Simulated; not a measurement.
# Optical response of a layer of TiSeS (model structure)

Aim: how much light one layer of TiSeS (model structure) absorbs, and at which energies. The structure is a model built here, which may or may not match a known phase.

Main program and level: unnamed code; DFT, PBE, plane-wave PAW, default files, scalar-relativistic, independent-particle optical response without local fields.

### 1. Starting point

The cell holds 3 atoms: 1 Se, 1 Ti and 1 S. Its edges and angles: a = 3.955 Å, b = 3.955 Å, c = 30.186 Å, α = 90.0°, β = 90.0°, γ = 120.0°. All Sn replaced by Ti in a single layer of SnSeS. Vacuum lies along c. The height across the vacuum is the one that the program set for its solve, not the one typed.

### 2. Relaxation

The structure was built or cut out here, so it is relaxed before any spectrum is computed.

This step: DFT, PBE, plane-wave PAW, default files, scalar-relativistic, relaxation.

File input.yaml:

```yaml
crystal:
  lattice:
    - [3.955444, 0.0, 0.0]
    - [-1.97772201, 3.42551499, 0.0]
    - [0.0, 0.0, 19.0352208]
  atoms:
    - { symbol: Se, position: [0.0, 0.0, 0.58386608] }
    - { symbol: Ti, position: [0.33333333, 0.66666667, 0.49596663] }
    - { symbol: S, position: [0.66666667, 0.33333333, 0.41613392] }
  periodic: [true, true, false]
kpoints:
  mp_grid: { grid: [8, 8, 1] }
scf:
  occupations: { method: fermi_dirac, width: 0.05 }
hamiltonian:
  xc: pbe
  pseudopotentials: { kind: paw }
output:
  forces: true
  stress: true
relax:
  f_tol: 0.02
  max_steps: 50
  cell: {}
```

Command:

```bash
> dft run input.yaml --threads 4 --pin off --max-ram 8192MiB --backend cpu --events-out ev --progress --plain --runs-dir out
```

Numbers of over 12 decimals in the logs are rounded to 6 here.

Log:

```text
Warning: crystal.periodic: the lattice vector that does not repeat stood 0.000° off the slab's normal, 19.035 Å along it as the deck builds it. The run solves the slab on a vector along the normal, 30.186 Å long, with every atom where it was (on the deck's vector they left 15.84 Å outside them, and the widest stretch free of ions among them is 1.67 Å). A fractional position that the run reports is one of the run's ce [...]
crystal.periodic: the lattice vector that does not repeat stood 0.000° off the slab's normal, 19.035 Å along it as the deck builds it. The run solves the slab on a vector along the normal, 30.186 Å long, with every atom where it was (on the deck's vector they left 15.84 Å outside them, and the widest stretch free of ions among them is 1.67 Å). A fractional position that the run reports is one of the run's cell, which [...]
Engine: dft, x86_64-unknown-linux-gnu
Pseudopotentials: kind: paw
Pseudopotential: Se, paw, valence charge 16, recommended cutoff 420 eV (normal), Se.paw
Pseudopotential: Ti, paw, valence charge 12, recommended cutoff 420 eV (normal), Ti.paw
Pseudopotential: S, paw, valence charge 6, recommended cutoff 420 eV (normal), S.paw
Functional definition: PBE
  parameter kappa = 0.804
  parameter beta = 0.066725
  exchange = pbe_x(kappa = kappa, mu = beta*pi^2/3)
  correlation = pbe_c(beta = beta)
Crystal: 3 atoms, lattice volume = 408.998 Å³
Basis set: ecut = 420 eV, 8105 PW (Γ), exchange–correlation on 54×54×432 points (8 copies of the dense FFT grid, shifted against one another)
Bands: 21, of which v1, the nominal top of the filled ones, is band 17 counted from 1 (16 counted from 0)
Symmetry: 6 space group operations
Space group: P3m1 (ITA 156), of the structure as read, at distance tolerance 7.4e-5 Å
k-points: 10 of 64 (time reversal used)
Non-local potential: Se, projectors of the file, l = 0: 2, l = 1: 2, l = 2: 3, l = 3: 1
Non-local potential: Ti, projectors of the file, l = 0: 3, l = 1: 2, l = 2: 3, l = 3: 1
Non-local potential: S, projectors of the file, l = 0: 2, l = 1: 2, l = 2: 2
PAW form: soft (Blöchl's): semilocal exchange-correlation on the pseudo side does not see the compensation charge
PAW one-centre angular grid: Se, 590 points (default); XC on 64 Gauss nodes
PAW one-centre angular grid: Ti, 590 points (default); XC on 64 Gauss nodes
PAW one-centre angular grid: S, 110 points (default); XC on 64 Gauss nodes
Initial density: superposition of atomic densities (neutral atoms: chi_scale 0, normalization atom), corrected by the library's trained network
Initial wavefunctions: pseudopotential atomic-orbital guess
Functional: x = pbe(κ = 0.804, μ = 0.219515), c = pbe(β = 0.066725)
SCF iter   1: F=—  HF=-8872.933642 eV  |F-HF|=—  |Δ(HF+E_count)|=         —  Δρ=2.24e-3  dr2=9.39e-2  ethr=1.77e-3  ⟨swp⟩=10.3  Hψ=1276  notcnv=0
preconditioner: auto → LDOS  [insulator: Δε(μ)=0.231 eV  Ē_g=5.271 eV  σ=0.050 eV  W_gap=0.79  n_scr=16 (ndim 8)  ℏωp=7.3 eV  f_vac=0.773  D(μ)=0.37/eV (n_scr^D=2)  ε∞_Penn≈2.9  β→1.0]
SCF iter   2: F=—  HF=-8872.960414 eV  |F-HF|=—  |Δ(HF+E_count)|=   2.68e-2  Δρ=4.31e-3  dr2=3.38e-1  ethr=2.76e-4  ⟨swp⟩=2.9  Hψ=417  notcnv=0  recentre
SCF iter   3: F=—  HF=-8872.928601 eV  |F-HF|=—  |Δ(HF+E_count)|=   3.18e-2  Δρ=5.91e-4  dr2=3.33e-3  ethr=2.76e-4  ⟨swp⟩=2.7  Hψ=323  notcnv=0
SCF iter   4: F=—  HF=-8872.928616 eV  |F-HF|=—  |Δ(HF+E_count)|=   1.50e-5  Δρ=1.64e-4  dr2=3.05e-4  ethr=9.79e-6  ⟨swp⟩=3.0  Hψ=336  notcnv=0
SCF iter   5: F=—  HF=-8872.928546 eV  |F-HF|=—  |Δ(HF+E_count)|=   6.97e-5  Δρ=6.36e-5  dr2=2.84e-5  ethr=8.96e-7  ⟨swp⟩=2.6  Hψ=297  notcnv=0
SCF iter   6: F=—  HF=-8872.928588 eV  |F-HF|=—  |Δ(HF+E_count)|=   4.13e-5  Δρ=6.05e-5  dr2=4.73e-5  ethr=8.34e-8  ⟨swp⟩=3.1  Hψ=343  notcnv=0
SCF iter   7: F=—  HF=-8872.928584 eV  |F-HF|=—  |Δ(HF+E_count)|=   3.04e-6  Δρ=4.76e-6  dr2=1.77e-7  ethr=8.34e-8  ⟨swp⟩=2.0  Hψ=250  notcnv=0
SCF iter   8: F=-8872.928585 eV  HF=-8872.928585 eV  |F-HF|=1.35e-8  |Δ(HF+E_count)|=   2.69e-7  Δρ=1.63e-6  dr2=1.64e-8  ethr=2.94e-10  ⟨swp⟩=6.5  Hψ=850  notcnv=0
SCF 1 converged in 8 iterations: F = -8872.928585 eV  dr2 = 1.64e-8
  greatest PAW one-centre occupation: 1.000 electrons in one spin orbital (limit 2), on the Se atom at site 0 (counted from 0), in its partial waves of l = 2
relax step   1: F+E_penalty+E_count = -8872.92858478 eV  Δ(F+E_penalty+E_count) = +0.000e0 eV  max|allowed force component| = 2.295e0 eV/Å  Δτ_max = 0.0000 Å  P = -9.897 N/m  Ω = 408.998 Å³  fix = [c, alpha, beta]  reactions: c -0.000 N/m  (8 SCF iters, dr2 threshold 1.00e-7 eV, accepted)
Crystal: 3 atoms, lattice volume = 397.918 Å³
Basis set: ecut = 420 eV, 7877 PW (Γ), exchange–correlation on 54×54×432 points (8 copies of the dense FFT grid, shifted against one another)
Initial density: handed on by an earlier stage of this run
Initial wavefunctions: those handed on with the density
iter 1 solved again at ethr=6.87e-4 eV; its pass at ethr=3.10e-3 eV (dr2=2.34e-1 eV) is discarded
SCF iter   1: F=—  HF=-8873.727230 eV  |F-HF|=—  |Δ(HF+E_count)|=         —  Δρ=4.53e-3  dr2=2.36e-1  ethr=6.87e-4  ⟨swp⟩=2.0  Hψ=1690  notcnv=0
preconditioner: auto → LDOS  [insulator: Δε(μ)=0.318 eV  Ē_g=5.654 eV  σ=0.050 eV  W_gap=0.92  n_scr=16 (ndim 8)  ℏωp=7.4 eV  f_vac=0.783  D(μ)=0.13/eV (n_scr^D=2)  ε∞_Penn≈2.7  β→1.0]
SCF iter   2: F=—  HF=-8873.756934 eV  |F-HF|=—  |Δ(HF+E_count)|=   2.97e-2  Δρ=5.88e-3  dr2=4.41e-1  ethr=6.87e-4  ⟨swp⟩=3.9  Hψ=409  notcnv=0  defer=2
preconditioner: auto → none  [insulator: Δε(μ)=0.607 eV  Ē_g=5.905 eV  σ=0.050 eV  W_gap=0.99  n_scr=16 (ndim 8)  ℏωp=7.4 eV  f_vac=0.783  D(μ)=0.01/eV (n_scr^D=0)  ε∞_Penn≈2.6  β→0.5]
SCF iter   3: F=—  HF=-8873.697061 eV  |F-HF|=—  |Δ(HF+E_count)|=   5.99e-2  Δρ=7.87e-4  dr2=3.48e-3  ethr=6.87e-4  ⟨swp⟩=2.4  Hψ=318  notcnv=0
SCF iter   4: F=—  HF=-8873.699540 eV  |F-HF|=—  |Δ(HF+E_count)|=   2.48e-3  Δρ=1.47e-3  dr2=4.44e-2  ethr=1.02e-5  ⟨swp⟩=3.4  Hψ=456  notcnv=0
SCF iter   5: F=—  HF=-8873.695948 eV  |F-HF|=—  |Δ(HF+E_count)|=   3.59e-3  Δρ=4.15e-4  dr2=3.35e-3  ethr=1.02e-5  ⟨swp⟩=3.4  Hψ=388  notcnv=0
SCF iter   6: F=—  HF=-8873.695687 eV  |F-HF|=—  |Δ(HF+E_count)|=   2.61e-4  Δρ=1.23e-4  dr2=6.39e-5  ethr=9.85e-6  ⟨swp⟩=2.2  Hψ=288  notcnv=0
SCF iter   7: F=—  HF=-8873.695790 eV  |F-HF|=—  |Δ(HF+E_count)|=   1.03e-4  Δρ=4.18e-5  dr2=1.03e-5  ethr=1.88e-7  ⟨swp⟩=3.1  Hψ=389  notcnv=0
SCF iter   8: F=—  HF=-8873.695792 eV  |F-HF|=—  |Δ(HF+E_count)|=   1.64e-6  Δρ=1.38e-5  dr2=1.54e-6  ethr=3.03e-8  ⟨swp⟩=2.9  Hψ=341  notcnv=0
[...]
SCF iter   3: F=—  HF=-8874.210691 eV  |F-HF|=—  |Δ(HF+E_count)|=   1.21e-1  Δρ=2.38e-3  dr2=4.82e-2  ethr=1.33e-3  ⟨swp⟩=2.5  Hψ=383  notcnv=0
SCF iter   4: F=—  HF=-8874.211582 eV  |F-HF|=—  |Δ(HF+E_count)|=   8.92e-4  Δρ=1.56e-3  dr2=8.26e-2  ethr=1.42e-4  ⟨swp⟩=3.2  Hψ=405  notcnv=0
SCF iter   5: F=—  HF=-8874.203630 eV  |F-HF|=—  |Δ(HF+E_count)|=   7.95e-3  Δρ=1.08e-3  dr2=7.32e-3  ethr=1.42e-4  ⟨swp⟩=2.5  Hψ=322  notcnv=0
SCF iter   6: F=—  HF=-8874.202973 eV  |F-HF|=—  |Δ(HF+E_count)|=   6.57e-4  Δρ=3.70e-4  dr2=6.01e-4  ethr=2.15e-5  ⟨swp⟩=1.9  Hψ=321  notcnv=0
SCF iter   7: F=—  HF=-8874.202979 eV  |F-HF|=—  |Δ(HF+E_count)|=   6.11e-6  Δρ=1.68e-4  dr2=1.41e-4  ethr=1.77e-6  ⟨swp⟩=2.9  Hψ=366  notcnv=0
SCF iter   8: F=—  HF=-8874.203021 eV  |F-HF|=—  |Δ(HF+E_count)|=   4.23e-5  Δρ=5.79e-5  dr2=1.49e-5  ethr=4.16e-7  ⟨swp⟩=2.3  Hψ=285  notcnv=0
SCF iter   9: F=—  HF=-8874.203020 eV  |F-HF|=—  |Δ(HF+E_count)|=   1.01e-6  Δρ=1.72e-5  dr2=1.44e-6  ethr=4.39e-8  ⟨swp⟩=2.8  Hψ=379  notcnv=0
SCF iter  10: F=-8874.203020 eV  HF=-8874.203020 eV  |F-HF|=8.06e-9  |Δ(HF+E_count)|=   4.04e-8  Δρ=3.19e-6  dr2=4.04e-8  ethr=8.82e-10  ⟨swp⟩=6.5  Hψ=927  notcnv=0
SCF 3 converged in 10 iterations: F = -8874.203020 eV  dr2 = 4.04e-8
relax step   3: F+E_penalty+E_count = -8874.20302017 eV  Δ(F+E_penalty+E_count) = -5.072e-1 eV  max|allowed force component| = 7.962e-1 eV/Å  Δτ_max = 0.1332 Å  P = -2.609 N/m  Ω = 359.630 Å³  energy of the carried Pulay correction = +3.510e-4 eV  fix = [c, alpha, beta]  reactions: c -0.000 N/m  (10 SCF iters, dr2 threshold 3.00e-7 eV, accepted)
[...]
relax step   4: F+E_penalty+E_count = -8874.40143248 eV  Δ(F+E_penalty+E_count) = -1.984e-1 eV  max|allowed force component| = 7.635e-1 eV/Å  Δτ_max = 0.1061 Å  P = -0.952 N/m  Ω = 331.361 Å³  energy of the carried Pulay correction = +5.731e-4 eV  fix = [c, alpha, beta]  reactions: c -0.000 N/m  (8 SCF iters, dr2 threshold 3.00e-7 eV, accepted)
[...]
relax step   5: F+E_penalty+E_count = -8874.45665601 eV  Δ(F+E_penalty+E_count) = -5.522e-2 eV  max|allowed force component| = 3.478e-1 eV/Å  Δτ_max = 0.1326 Å  P = +0.313 N/m  Ω = 308.939 Å³  energy of the carried Pulay correction = +7.618e-4 eV  fix = [c, alpha, beta]  reactions: c +0.000 N/m  (8 SCF iters, dr2 threshold 3.00e-7 eV, accepted)
[...]
relax step   6: F+E_penalty+E_count = -8874.46955066 eV  Δ(F+E_penalty+E_count) = -1.289e-2 eV  max|allowed force component| = 4.851e-2 eV/Å  Δτ_max = 0.0490 Å  P = -0.113 N/m  Ω = 316.421 Å³  energy of the carried Pulay correction = +6.975e-4 eV  fix = [c, alpha, beta]  reactions: c -0.000 N/m  (7 SCF iters, dr2 threshold 3.00e-7 eV, accepted)
[...]
relax step   7: F+E_penalty+E_count = -8874.46998526 eV  Δ(F+E_penalty+E_count) = -4.346e-4 eV  max|allowed force component| = 1.383e-3 eV/Å  Δτ_max = 0.0067 Å  P = -0.017 N/m  Ω = 315.168 Å³  energy of the carried Pulay correction = +7.082e-4 eV  fix = [c, alpha, beta]  reactions: c -0.000 N/m  (5 SCF iters, dr2 threshold 1.47e-7 eV, accepted)
Basis set: ecut = 420 eV, 6155 PW (Γ), exchange–correlation on 48×48×432 points (8 copies of the dense FFT grid, shifted against one another)
Initial wavefunctions: pseudopotential atomic-orbital guess (no wavefunctions were taken with the density)
iter 1 solved again at ethr=8.62e-7 eV; its pass at ethr=3.10e-3 eV (dr2=2.93e-4 eV) is discarded
SCF iter   1: F=—  HF=-8874.468671 eV  |F-HF|=—  |Δ(HF+E_count)|=         —  Δρ=8.83e-5  dr2=2.94e-6  ethr=8.62e-7  ⟨swp⟩=5.0  Hψ=2124  notcnv=0
preconditioner: auto → LDOS  [insulator: Δε(μ)=0.419 eV  Ē_g=6.832 eV  σ=0.050 eV  W_gap=0.58  n_scr=18 (ndim 8)  ℏωp=8.4 eV  f_vac=0.776  D(μ)=0.87/eV (n_scr^D=6)  ε∞_Penn≈2.5  β→1.0]
SCF iter   2: F=—  HF=-8874.468683 eV  |F-HF|=—  |Δ(HF+E_count)|=   1.16e-5  Δρ=1.57e-5  dr2=1.45e-6  ethr=8.65e-9  ⟨swp⟩=3.1  Hψ=462  notcnv=0
SCF iter   3: F=—  HF=-8874.468682 eV  |F-HF|=—  |Δ(HF+E_count)|=   5.00e-7  Δρ=1.06e-5  dr2=2.30e-6  ethr=4.26e-9  ⟨swp⟩=3.0  Hψ=456  notcnv=0
SCF iter   4: F=—  HF=-8874.468682 eV  |F-HF|=—  |Δ(HF+E_count)|=   1.51e-7  Δρ=6.46e-6  dr2=1.74e-7  ethr=4.26e-9  ⟨swp⟩=2.5  Hψ=271  notcnv=0
SCF iter   5: F=—  HF=-8874.468682 eV  |F-HF|=—  |Δ(HF+E_count)|=   6.47e-9  Δρ=1.83e-6  dr2=9.92e-9  ethr=5.11e-10  ⟨swp⟩=3.6  Hψ=457  notcnv=0
SCF iter   6: F=—  HF=-8874.468682 eV  |F-HF|=—  |Δ(HF+E_count)|=   1.10e-8  Δρ=7.04e-7  dr2=2.04e-9  ethr=2.92e-11  ⟨swp⟩=2.4  Hψ=406  notcnv=0
SCF iter   7: F=—  HF=-8874.468682 eV  |F-HF|=—  |Δ(HF+E_count)|=   5.83e-9  Δρ=1.38e-7  dr2=1.02e-10  ethr=6.00e-12  ⟨swp⟩=3.3  Hψ=465  notcnv=0
SCF iter   8: F=-8874.468682 eV  HF=-8874.468682 eV  |F-HF|=1.56e-10  |Δ(HF+E_count)|=   1.08e-9  Δρ=1.48e-8  dr2=7.53e-13  ethr=1.00e-12  ⟨swp⟩=7.7  Hψ=1347  notcnv=0
SCF 8 converged in 8 iterations: F = -8874.468682 eV  dr2 = 7.53e-13
relax step   8: F+E_penalty+E_count = -8874.46868233 eV  Δ(F+E_penalty+E_count) = +1.303e-3 eV  max|allowed force component| = 1.720e-3 eV/Å  Δτ_max = 0.0000 Å  P = -0.014 N/m  Ω = 315.168 Å³  fix = [c, alpha, beta]  reactions: c -0.000 N/m  stress off target by 1.37e-2 N/m on what of the cell is left free  SCF on the basis re-selected at this cell (its energy is not comparable with the rows above)  (8 SCF iters)
basis re-selected at this cell: Δ(F+E_penalty+E_count) = +1.303e-3 eV, ΔP = +0.003 N/m vs the last step (what re-selecting the basis moved, of the pressure what is left beyond the Pulay correction that the steps carried, after the strain that the cell walked since its last selection, with what the two solves' SCF thresholds leave and, on support functions, any second-order correction that the steps lacked; it is no measure of the basis error at this ecutwfc). The dense FFT grid was sized anew with the basis: this SCF ran on 24×24×216 points, the steps before it on 27×27×216, so part of this shift can come from that change (see relax.cell in the input reference). [rest of the remark cut]
SCF converged after 8 iterations
Free energy (F): -8874.468682 eV
Harris-Foulkes:  -8874.468682 eV  (|F-HF|=1.56e-10)
Internal energy: -8874.461796 eV  (E = F + TS)
E sigma→0 (E₀):  -8874.465239 eV
Entropy (-TS):   -0.006886 eV (-2.295 meV/atom)
Fermi energy:    -5.447970 eV
--- Per-component energies (eV) ---
  E_band       = -1059.750763
  E_kinetic    = 496.624777
  E_local      = -64867.794798  (includes V_loc(G=0)·N_el)
  E_nonlocal   = -561.109720
  E_hartree    = 32067.760482
  E_xc         = -299.303536
  E_vxc        = -308.171317  (∫ρ·V_xc dr)
  E_paw        = -3557.938848  (= ΣΔE_a)
  E_vpaw       = 45.179863  (= ΣTr[D̂ρ^β])
  E_aug_tail   = -0.000482  (compensation charges beyond the density's cutoff)
  E_ewald      = 27847.300330
  E_smearing   = -0.006886  (= −TS)
  E_closure    = 0.000000  (closes the sum)
  Σ components = -8874.468682   (vs F -8874.468682, Δ=0.00e0)
--- Forces (eV/Å), atoms counted from 1 ---
  atom   1  Se    -0.00000000    -0.00000000     0.00138207
  atom   2  Ti    -0.00000000     0.00000000     0.00033798
  atom   3  S      0.00000000     0.00000000    -0.00171987
  max |Σ_I F_I| component: 1.80e-7 eV/Å
--- 2D stress c σ (N/m, compression-positive) ---
       -0.013672      -0.000000      -0.000000
        0.000000      -0.013672      -0.000000
       -0.000000      -0.000000      -0.000000
  P = ½ c Tr σ = -0.0137 N/m
--- Relaxed structure (7 steps of the walk, 7 accepted, 1 SCFs on fresh bases) ---
  F+E_penalty+E_count = -8874.46868233 eV   max|allowed force component| = 1.720e-3 eV/Å   (the final SCF, on the basis selected at the relaxed cell)
  cell:  # Å, volume = 315.1682 Å³
    - [3.472208, 5.06815436329435e-9, 0]
    - [-1.736104, 3.007020, 0]
    - [0, 0, 30.185637]
  atoms:
    - { symbol: Se, position: [-1.3171711532813482e-18, -1.7992892574066443e-18, 0.365232] }
    - { symbol: Ti, position: [0.333333, 0.666667, 0.311268] }
    - { symbol: S, position: [0.666667, 0.333333, 0.266864] }
```

The job ended after 28 s (4 threads of Intel Xeon Platinum 8488C (Sapphire Rapids), shared host; peak memory 0.76 GiB).

With the open boundary the program solves in a cell lengthened to 30.2 Å along the normal; volumes below are of that cell.

Step by step:

| step | energy less that of the first step (eV) | largest force component (eV/Å) | volume (Å³) |
| --- | --- | --- | --- |
| 1 | 0.0000 | 2.2953 | 409.00 |
| 2 | -0.7672 | 1.0759 | 397.92 |
| 3 | -1.2744 | 0.7962 | 359.63 |
| 4 | -1.4728 | 0.7635 | 331.36 |
| 5 | -1.5281 | 0.3478 | 308.94 |
| 6 | -1.5410 | 0.0485 | 316.42 |
| 7 | -1.5414 | 0.0014 | 315.17 |
| 8* | -1.5401 | 0.0017 | 315.17 |

Relaxation steps marked * repeat the geometry before them on a plane-wave basis chosen anew for their cell, so energy and pressure can jump there.

The run keeps the 6 symmetry operations that it works with, so distortions that break them were not tested.

| cell as run | before | after | change |
| --- | --- | --- | --- |
| a (Å) | 3.955 | 3.472 | -12.2 % |
| b (Å) | 3.955 | 3.472 | -12.2 % |

The atoms that moved most (Å, along periodic axes as changes of fractional coordinates times the final cell, across vacuum about the mean position):

| atom | dx | dy | dz | length |
| --- | --- | --- | --- | --- |
| S3 | 0.000 | 0.000 | 0.134 | 0.134 |
| Se1 | 0.000 | 0.000 | -0.089 | 0.089 |
| Ti2 | 0.000 | 0.000 | -0.045 | 0.045 |

The relaxed structure:

```xyz
3
Lattice="3.4722 0.0000 0.0000 -1.7361 3.0070 0.0000 0.0000 0.0000 30.1856" Properties=species:S:1:pos:R:3
Se    0.0000    0.0000   11.0248
Ti    0.0000    2.0047    9.3958
S     1.7361    1.0023    8.0555
```

The relaxation ends with a largest force component of 0.0017 eV/Å.

(Continued in part 2 of 2.)

[Logs are printed without paths, hosts, clocks, repeated set-up lines and the standing remarks that a program may print on its own settings, such as how far it seeks lower states.]

[Hosts, paths, dates, database ids (printed as entryN), source tags and the programs' standing remarks are cut or masked in the printed files.]
